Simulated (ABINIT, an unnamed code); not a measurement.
# PbS (Galena): G0W0 with ABINIT, start to end, part 3 of 3

Wanted: ground state, empty states, screening and self-energy for PbS (Galena).

ABINIT 10.8.3; PBE and many-body steps on it, plane waves. Known limits of the many-body steps: not at the basis limit; model gap, bands may invert with spin-orbit coupling; mesh may overstate the screening; no spin-orbit coupling.

So far. Step 4 (Empty states on the mesh, 6×6×6 mesh, 357 bands): On this mesh the gap is 0.362 eV. Step 5 (Screening, 6×6×6 mesh, 349 bands, screening to 272.1 eV): Local fields lower ε∞ by 6 %.

The database entry behind the starting cell differs from later determinations by our own check (about 0.1 % short), so it need not match the best structure at ambient conditions.

### 6. Self-energy, 6×6×6 mesh, 349 bands, screening to 272.1 eV

The self-energy is evaluated for the states that the input lists, and the levels follow from it, in one-shot runs by the linearised quasiparticle equation.

This step: G0W0 on PBE, plane waves, norm-conserving pseudopotentials.

run.abi

```
acell 3*1.0 Angstrom
rprim 
  0.000000000000 2.965750000000 2.965750000000
  2.965750000000 -0.000000000000 2.965750000000
  2.965750000000 2.965750000000 0.000000000000
ntypat 2
znucl 82 16
natom 2
typat 1 2
xred 
  0.000000000000 0.000000000000 0.000000000000
  0.500000000000 0.500000000000 0.500000000000
pp_dirpath "pseudos"
pseudos "Pb.upf, S.upf"
ecut 32
ngkpt 6 6 6
nshiftk 1
shiftk 0 0 0
kptopt 1
chksymbreak 0
istwfk *1
occopt 1
irdwfk 1
optdriver 4
nband 349
gwcalctyp 0
ecutsigx 32
symsigma 1
nkptgw 2
kptgw 
  0.5000000000 0.0000000000 0.0000000000
  0.0000000000 0.0000000000 0.0000000000
bdgw 
  12 17
  12 17
ecuteps 10
irdscr 1
ppmodel 1
indata_prefix "in"
outdata_prefix "out"
tmpdata_prefix "tmp"
```

Run with:

```
> OMP_NUM_THREADS=1 mpirun -n 8 abinit run.abi > log
```

Numbers of over 12 decimals in the logs are rounded to 6 here.

The log of the run:

```text
.Version 10.8.3 of ABINIT. v10.8.2 released Aug 2026.

 Symmetries : space group Fm -3 m (#225); Bravais cF (face-center cubic)
[... echo of the input left out ...]
== DATASET  1 ==================================================================
-   mpi_nproc: 8, omp_nthreads: 1 (-1 if OMP is not activated)

--- !DatasetInfo
iteration_state: {dtset: 1, }
dimensions: {natom: 2, nkpt: 16, mband: 349, nsppol: 1, nspinor: 1, nspden: 1, mpw: 3071, }
cutoff_energies: {ecut:  32.0, pawecutdg:  -1.0, }
electrons: {nelect:   2.80000000E+01, charge:   0.00000000E+00, occopt:   1.00000000E+00, tsmear:   1.00000000E-02, }

 SIGMA: Calculation of the GW corrections

 Based on a program developped by R.W. Godby, V. Olevano, G. Onida, and L. Reining.
 Incorporated in ABINIT by V. Olevano, G.-M. Rignanese, and M. Torrent.
.Using double precision arithmetic ; gwpc =  8

[... cell and pseudopotentials left out ...]
--------------------------------------------------------------------------------

 ==== K-mesh for the wavefunctions ====
 Number of points in the irreducible wedge :    16
[... list of points left out ...]
 Together with 48 symmetry operations and time-reversal symmetry
 yields   216 points in the full Brillouin Zone.

 ==== Q-mesh for screening function ====
 Number of points in the irreducible wedge :    16
[... list of points left out ...]
 Together with 48 symmetry operations and time-reversal symmetry
 yields   216 points in the full Brillouin Zone.

 vcoul_init : cutoff-mode = AUXILIARY_FUNCTION
 q-points for optical limit:   1
     1)      0.000010    0.000020    0.000030
 setmesh: FFT mesh size selected  =    45x   45x   45
          total number of points  =        91125

 Number of electrons calculated from density =   28.0000; Expected =   28.0000
 average of density, n =  0.079529
 r_s =    1.4425
 omega_plasma =   27.2032 [eV]

 === KS Band Gaps ===
  >>>> For spin  1
   Minimum direct gap =   0.3621 [eV], located at k-point      :   0.5000  0.0000  0.0000
   Fundamental gap    =   0.3621 [eV], Top of valence bands at :   0.5000  0.0000  0.0000
                                       Bottom of conduction at :   0.5000  0.0000  0.0000
 SIGMA fundamental parameters:
 PLASMON POLE MODEL  1
 number of plane-waves for SigmaX                 3071
 number of plane-waves for SigmaC and W            531
 number of plane-waves for wavefunctions          3071
 number of bands                                   349
 number of independent spin polarizations            1
 number of spinorial components                      1
 number of k-points in IBZ                          16
 number of q-points in IBZ                          16
 number of symmetry operations                      48
 number of k-points in BZ                          216
 number of q-points in BZ                          216
 number of frequencies for dSigma/dE                 9
 frequency step for dSigma/dE [eV]                0.25
 number of omega for Sigma on real axis              0
 max omega for Sigma on real axis  [eV]           0.00
 zcut for avoiding poles [eV]                     0.10

 EPSILON^-1 parameters (SCR file):
 dimension of the eps^-1 matrix on file            531
 dimension of the eps^-1 matrix used               531
 number of plane-waves for wavefunctions          3071
 number of bands                                   349
 number of q-points in IBZ                          16
 number of frequencies                               2
 number of real frequencies                          1
 number of imag frequencies                          1

 matrix elements of self-energy operator (all in [eV])

 Perturbative Calculation

--- !SelfEnergy_ee
iteration_state: {dtset: 1, }
kpoint     : [   0.500,    0.000,    0.000, ]
spin       : 1
KS_gap     :    0.362
QP_gap     :    0.741
Delta_QP_KS:    0.379
data: !SigmaeeData |
     Band     E0 <VxcDFT>   SigX SigC(E0)      Z dSigC/dE  Sig(E)    E-E0       E
       12   5.324 -13.031 -15.876   1.722   0.766  -0.305 -13.892  -0.861   4.464
       13   5.324 -13.031 -15.876   1.722   0.766  -0.305 -13.892  -0.861   4.464
       14   7.111 -13.946 -15.143   0.375   0.783  -0.277 -14.590  -0.643   6.468
       15   7.473  -9.983  -6.763  -3.547   0.808  -0.238 -10.247  -0.264   7.209
       16   9.069 -10.964  -7.342  -3.733   0.807  -0.239 -11.053  -0.090   8.979
       17   9.069 -10.964  -7.342  -3.733   0.807  -0.239 -11.053  -0.090   8.979

--- !SelfEnergy_ee
iteration_state: {dtset: 1, }
kpoint     : [   0.000,    0.000,    0.000, ]
spin       : 1
KS_gap     :    7.387
QP_gap     :    8.274
Delta_QP_KS:    0.888
data: !SigmaeeData |
     Band     E0 <VxcDFT>   SigX SigC(E0)      Z dSigC/dE  Sig(E)    E-E0       E
       12   4.934 -12.644 -15.727   1.964   0.763  -0.310 -13.498  -0.854   4.080
       13   4.934 -12.644 -15.727   1.964   0.763  -0.310 -13.498  -0.854   4.080
       14   4.934 -12.644 -15.727   1.964   0.763  -0.310 -13.498  -0.854   4.080
       15  12.321 -12.027  -7.000  -4.984   0.783  -0.277 -11.994   0.033  12.355
       16  12.321 -12.027  -7.000  -4.984   0.783  -0.277 -11.994   0.033  12.355
       17  12.321 -12.027  -7.000  -4.984   0.783  -0.277 -11.994   0.033  12.355

== END DATASET(S) ==============================================================
================================================================================

 -outvars: echo values of variables after computation  --------
           etotal      0.0000000000E+00
            nband         349
             nkpt          16
          spgroup         225
 [... the other variables as echoed above ...]

 Calculation completed.
```

Numbers from this step:

* G0W0 gap on the points computed: 0.7410 eV
* starting gap on the mesh: 0.3621 eV
* k of the valence top: 0.5, 0, 0
* k of the conduction bottom: 0.5, 0, 0
* Z at the valence top: 0.783
* Z at the conduction bottom: 0.808
* least direct G0W0 gap on the computed points: 0.7410 eV

The gap on the mesh goes from 0.36 eV to 0.74 eV, a correction of +0.38 eV.

Limits: finite bands, cutoff and mesh; model gap, bands may invert with spin-orbit coupling; no spin-orbit coupling. v1 is the top filled band, c1 the lowest empty one. Levels before and after the correction, in eV, zero at the valence-band top of each column:

|  | conduction bottom | valence top |
| --- | --- | --- |
| Kohn-Sham | 0.36 | 0.00 |
| G0W0 | 0.74 | 0.00 |

|  | level | energy (eV) |
| --- | --- | --- |
| Kohn-Sham | (0.5 0 0) v3-v2 | -1.786 |
| Kohn-Sham | (0.5 0 0) v1 | 0.000 |
| Kohn-Sham | (0.5 0 0) c1 | 0.362 |
| Kohn-Sham | (0.5 0 0) c2-c3 | 1.958 |
| G0W0 | (0.5 0 0) v3-v2 | -2.004 |
| G0W0 | (0.5 0 0) v1 | 0.000 |
| G0W0 | (0.5 0 0) c1 | 0.741 |
| G0W0 | (0.5 0 0) c2-c3 | 2.511 |

### 8. Summary of results

| Quantity | Value |
| --- | --- |
| PBE gap | 0.36 eV, direct |
| G0W0 gap on the mesh | 0.74 eV |
| GW settings | 6×6×6 mesh, 349 bands, screening to 272.1 eV, Godby-Needs plasmon pole |
| known limits | not at the basis limit; model gap, bands may invert with spin-orbit coupling; mesh may overstate the screening; no spin-orbit coupling |

What this shows: G0W0 moves the gap on the mesh from 0.36 eV to 0.74 eV (+0.38 eV), with Z of 0.78 and 0.81 at the edges. Local fields lower the RPA ε∞ on this mesh from 33.12 to 31.07. Only 2 of the mesh's irreducible points were corrected, so a valley elsewhere could overtake. The dearest step here is «screening». Bands and cutoff are finite, so the gap is not at the basis limit. The miss can reach some tenths of an eV and take either sign; the mesh is an error of its own. In the G0W0 run levels were corrected at 2 k points alone, so a gap called «on the mesh» is the least over those, and an edge elsewhere would be missed. Where an edge is built on 6p states of lead, bismuth or thallium, scalar-relativistic gaps usually stand too wide, by a few tenths to over one eV. With atoms this heavy and so narrow a gap, spin-orbit coupling can invert the bands. These scalar-relativistic gaps are then model values, not to be set against experiment, and a spin-orbit change taken from DFT can't simply be added. The RPA ε∞ on this mesh reaches over 25; with a narrow direct gap a coarse mesh can overstate it, and the correction is then too small.

[Paths, hosts, dates, memory and timing lines, banners, echoed tables and standing remarks are left out of the program output.]

[Logs are printed without paths, hosts, clocks, repeated set-up lines and the standing remarks that a program may print on its own settings, such as how far it seeks lower states.]

[Runs of the session that timed out or met a known fault of the program may be left out.]

[Hosts, paths, dates, database ids (printed as entryN), source tags and the programs' standing remarks are cut or masked in the printed files.]

[G0W0 gaps are taken among the corrected bands and points alone; a level outside them can change the order at an edge.]

[Where the unnamed code stands beside ABINIT at settings called matched, ABINIT's density can come from a denser mesh and the files from another edition; pairs whose starting gaps differed by over 0.03 eV were left out, so agreement reads better than it is.]
